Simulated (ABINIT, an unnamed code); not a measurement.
# Converging GW for GeS2 (P4_2/nmc) in ABINIT

Aim: raise bands and screening cutoff together for GeS2 (P4_2/nmc) and follow gap and time.

Main program and level: ABINIT 10.8.3; LDA and many-body steps on it, plane waves.

This is a report of a sequence of runs, with most program output left out.

### Step 1. The starting structure

Symmetry: P4_2/nmc, No. 137, tetragonal system. The conventional cell has a = 3.487 Å, b = 3.487 Å, c = 11.380 Å, α = 90.00°, β = 90.00°, γ = 90.00°. Nearest to Ge lie 4 S at 2.24 Å. Nearest to S lie 2 Ge at 2.24 Å. Farther neighbours and most contacts between anions are not listed.

The cell and positions are those that the Materials Project relaxed with its own functionals (PBE, PBE+U or r2SCAN), kept fixed.

### Step 2. Empty states on the mesh, 4×4×1 mesh, 312 bands

This step: ABINIT 10.8.3; DFT, LDA, plane waves, norm-conserving pseudopotentials.

The sums over transitions need many empty states on a uniform mesh; this step solves for them.

Input file run.abi:

```
acell 3*1.0 Angstrom
rprim 
  3.487349550000 0.000000000000 0.000000000000
  0.000000000000 3.487349550000 0.000000000000
  0.000000000000 0.000000000000 11.380426210000
ntypat 2
znucl 32 16
natom 6
typat 1 1 2 2 2 2
xred 
  0.000000000000 0.000000000000 0.500000000000
  0.500000000000 0.500000000000 -0.000000000000
  0.000000000000 0.500000000000 0.876543660000
  0.000000000000 0.500000000000 0.376543660000
  0.500000000000 0.000000000000 0.623456340000
  0.500000000000 0.000000000000 0.123456340000
pp_dirpath "pseudos"
pseudos "Ge.upf, S.upf"
ecut 56
ngkpt 4 4 1
nshiftk 1
shiftk 0 0 0
kptopt 1
chksymbreak 0
iscf -2
irdden 1
istwfk *1
nband 312
nbdbuf 28
tolwfr 1e-09
nstep 60
prtvol 0
indata_prefix "in"
outdata_prefix "out"
tmpdata_prefix "tmp"
```

Started as:

```
$ OMP_NUM_THREADS=1 mpirun -n 4 abinit run.abi > log
```

Run time: 8.6 min. Hardware: 4 MPI ranks of Arm Neoverse V2, shared host; peak memory 1 GiB.

Numbers from this step:

| Item | Value |
| --- | --- |
| gap | 0.8966 eV |
| k of the valence top | 0.5, 0, 0 |
| k of the conduction bottom | 0, 0, 0 |
| least direct gap | 1.150 eV |
| k points computed | 6 |
| lowest point of the top converged band, above the valence top | 77.1429 eV |

On this mesh the gap is 0.897 eV.

The density comes from a self-consistent run that is not shown.

### Step 3. Screening, 4×4×1 mesh, 65 bands, screening to 76.2 eV

The RPA dielectric matrix is built and inverted for each q.

This step: RPA screening on LDA, plane waves, norm-conserving pseudopotentials.

Edit run.abi of step 2 so:

```diff
@@ -24,10 +24,11 @@
 chksymbreak 0
-iscf -2
-irdden 1
 istwfk *1
-nband 312
-nbdbuf 28
-tolwfr 1e-09
-nstep 60
-prtvol 0
+occopt 1
+irdwfk 1
+optdriver 3
+nband 65
+ecuteps 2.8
+inclvkb 2
+awtr 1
+symchi 1
 indata_prefix "in"
```

Wall time 47 s (4 MPI ranks); peak memory 2.3 GiB.

This step gave:

| Property | Result |
| --- | --- |
| ε∞ with local fields, on this mesh, along the program's q direction | 8.542 |
| the same without local fields | 9.854 |
| plasma frequency | 26.03 eV |
| plane waves in the screening matrix | 221 |

Local fields lower ε∞ by 13 %. On a Γ-centred mesh this coarse the value itself is usually too large, while a short band sum pulls it down.

### Step 4. 65 bands, 76.2 eV

The self-energy is evaluated for the states that the input lists, and the levels follow from it, in one-shot runs by the linearised quasiparticle equation.

This step: G0W0 on LDA, plane waves, norm-conserving pseudopotentials.

Edit run.abi of step 3 so:

```diff
@@ -27,8 +27,17 @@
 irdwfk 1
-optdriver 3
+optdriver 4
 nband 65
+gwcalctyp 0
+ecutsigx 56
+symsigma 1
+nkptgw 2
+kptgw 
+  0.5000000000 0.0000000000 0.0000000000
+  0.0000000000 0.0000000000 0.0000000000
+bdgw 
+  33 36
+  33 36
 ecuteps 2.8
-inclvkb 2
-awtr 1
-symchi 1
+irdscr 1
+ppmodel 1
 indata_prefix "in"
```

Elapsed: 9.8 s, on 4 MPI ranks; peak memory 2.2 GiB; 39 s of CPU time.

Numbers from this step:

- G0W0 gap on the points computed: 2.494 eV
- starting gap on the mesh: 0.8966 eV
- k of the valence top: 0.5, 0, 0
- k of the conduction bottom: 0, 0, 0
- Z at the valence top: 0.774
- Z at the conduction bottom: 0.802
- least direct G0W0 gap on the computed points: 2.718 eV

The gap on the mesh goes from 0.90 eV to 2.49 eV, a correction of +1.60 eV.

### Step 5. Screening, 4×4×1 mesh, 136 bands, screening to 141.5 eV

This step: RPA screening on LDA, plane waves, norm-conserving pseudopotentials.

Edit run.abi of step 4 so:

```diff
@@ -27,17 +27,8 @@
 irdwfk 1
-optdriver 4
-nband 65
-gwcalctyp 0
-ecutsigx 56
-symsigma 1
-nkptgw 2
-kptgw 
-  0.5000000000 0.0000000000 0.0000000000
-  0.0000000000 0.0000000000 0.0000000000
-bdgw 
-  33 36
-  33 36
-ecuteps 2.8
-irdscr 1
-ppmodel 1
+optdriver 3
+nband 136
+ecuteps 5.2
+inclvkb 2
+awtr 1
+symchi 1
 indata_prefix "in"
```

It took 2.6 min on 4 MPI ranks; peak memory 3.2 GiB.

This step gave:

```
ε∞ with local fields, on this mesh, along the program's q direction : 8.505
the same without local fields                                       : 9.882
plasma frequency                                                    : 26.03 eV
plane waves in the screening matrix                                 : 547
```

### Step 6. 136 bands, 141.5 eV

This step: G0W0 on LDA, plane waves, norm-conserving pseudopotentials.

Edit run.abi of step 5 so:

```diff
@@ -27,8 +27,17 @@
 irdwfk 1
-optdriver 3
+optdriver 4
 nband 136
+gwcalctyp 0
+ecutsigx 56
+symsigma 1
+nkptgw 2
+kptgw 
+  0.5000000000 0.0000000000 0.0000000000
+  0.0000000000 0.0000000000 0.0000000000
+bdgw 
+  33 36
+  33 36
 ecuteps 5.2
-inclvkb 2
-awtr 1
-symchi 1
+irdscr 1
+ppmodel 1
 indata_prefix "in"
```

It took 32 s on 4 MPI ranks; peak memory 2.6 GiB; 2.1 min of CPU time.

This step gave:

- G0W0 gap on the points computed: 2.509 eV
- starting gap on the mesh: 0.8966 eV
- k of the valence top: 0.5, 0, 0
- k of the conduction bottom: 0, 0, 0
- Z at the valence top: 0.767
- Z at the conduction bottom: 0.793
- least direct G0W0 gap on the computed points: 2.716 eV

Against G0W0 in ABINIT (4×4×1 mesh, 65 bands, screening to 76.2 eV, Godby-Needs plasmon pole), the gap moves by +0.015 eV.

### Step 7. Screening, 4×4×1 mesh, 284 bands, screening to 217.7 eV

This step: RPA screening on LDA, plane waves, norm-conserving pseudopotentials.

Edit run.abi of step 6 so:

```diff
@@ -27,17 +27,8 @@
 irdwfk 1
-optdriver 4
-nband 136
-gwcalctyp 0
-ecutsigx 56
-symsigma 1
-nkptgw 2
-kptgw 
-  0.5000000000 0.0000000000 0.0000000000
-  0.0000000000 0.0000000000 0.0000000000
-bdgw 
-  33 36
-  33 36
-ecuteps 5.2
-irdscr 1
-ppmodel 1
+optdriver 3
+nband 284
+ecuteps 8
+inclvkb 2
+awtr 1
+symchi 1
 indata_prefix "in"
```

The job ended after 9.7 min (4 MPI ranks; peak memory 5.2 GiB; 39 min of CPU time).

Numbers from this step:

```
ε∞ with local fields, on this mesh, along the program's q direction : 8.531
the same without local fields                                       : 9.893
plasma frequency                                                    : 26.03 eV
plane waves in the screening matrix                                 : 1011
```

### Step 8. 284 bands, 217.7 eV

This step: G0W0 on LDA, plane waves, norm-conserving pseudopotentials.

Edit run.abi of step 7 so:

```diff
@@ -27,8 +27,17 @@
 irdwfk 1
-optdriver 3
+optdriver 4
 nband 284
+gwcalctyp 0
+ecutsigx 56
+symsigma 1
+nkptgw 2
+kptgw 
+  0.5000000000 0.0000000000 0.0000000000
+  0.0000000000 0.0000000000 0.0000000000
+bdgw 
+  33 36
+  33 36
 ecuteps 8
-inclvkb 2
-awtr 1
-symchi 1
+irdscr 1
+ppmodel 1
 indata_prefix "in"
```

The job ended after 2.9 min (4 MPI ranks; peak memory 5.3 GiB; 12 min of CPU time).

This step gave:

```yaml
g0w0_gap_on_the_points_computed: 2.497 eV
starting_gap_on_the_mesh: 0.8966 eV
k_of_the_valence_top: 0.5, 0, 0
k_of_the_conduction_bottom: 0, 0, 0
least_direct_g0w0_gap_on_the_computed_points: 2.7 eV
```

Against G0W0 in ABINIT (4×4×1 mesh, 136 bands, screening to 141.5 eV, Godby-Needs plasmon pole), the gap moves by −0.012 eV.

### Step 9. The runs together

Times are wall times on 4 MPI ranks of Arm Neoverse V2, shared host, good to a factor of about two. A run's time includes the screening step that it read.

| run | mesh | bands | screening cutoff (eV) | DFT gap (eV) | gap on the mesh (eV) | direct (eV) | ε∞ used | time |
| --- | --- | --- | --- | --- | --- | --- | --- | --- |
| 65 bands, 76.2 eV | 4×4×1 | 65 | 76.2 | 0.897 | 2.494 | 2.718 | 8.54 | 57 s |
| 136 bands, 141.5 eV | 4×4×1 | 136 | 141.5 | 0.897 | 2.509 | 2.716 | 8.51 | 3.1 min |
| 284 bands, 217.7 eV | 4×4×1 | 284 | 217.7 | 0.897 | 2.497 | 2.700 | 8.53 | 13 min |

### Step 10. Outcome

```
65 bands, 76.2 eV   : 2.494 eV
136 bands, 141.5 eV : 2.509 eV
284 bands, 217.7 eV : 2.497 eV
known limits        : not at the basis limit; no spin-orbit coupling; coarse k mesh
```

**Reading.** From the first rung to the last the gap moves by +0.003 eV for 13 times the time. The gap turns back along the series, so no limit is drawn from it. In the G0W0 runs levels were corrected at 2 k points alone, so a gap called «on the mesh» is the least over those, and an edge elsewhere would be missed. The 4×4×1 mesh is coarse for this cell, which bears on the long-range parts of exchange and screening. The many-body steps are scalar-relativistic: spin-orbit coupling is not in them.

[Paths, hosts, dates, memory and timing lines, banners, echoed tables and standing remarks are left out of the program output.]

[Logs are printed without paths, hosts, clocks, repeated set-up lines and the standing remarks that a program may print on its own settings, such as how far it seeks lower states.]

[Runs of the session that timed out or met a known fault of the program may be left out.]

[Hosts, paths, dates, database ids (printed as entryN), source tags and the programs' standing remarks are cut or masked in the printed files.]

[G0W0 gaps are taken among the corrected bands and points alone; a level outside them can change the order at an edge.]

[Where the unnamed code stands beside ABINIT at settings called matched, ABINIT's density can come from a denser mesh and the files from another edition; pairs whose starting gaps differed by over 0.03 eV were left out, so agreement reads better than it is.]
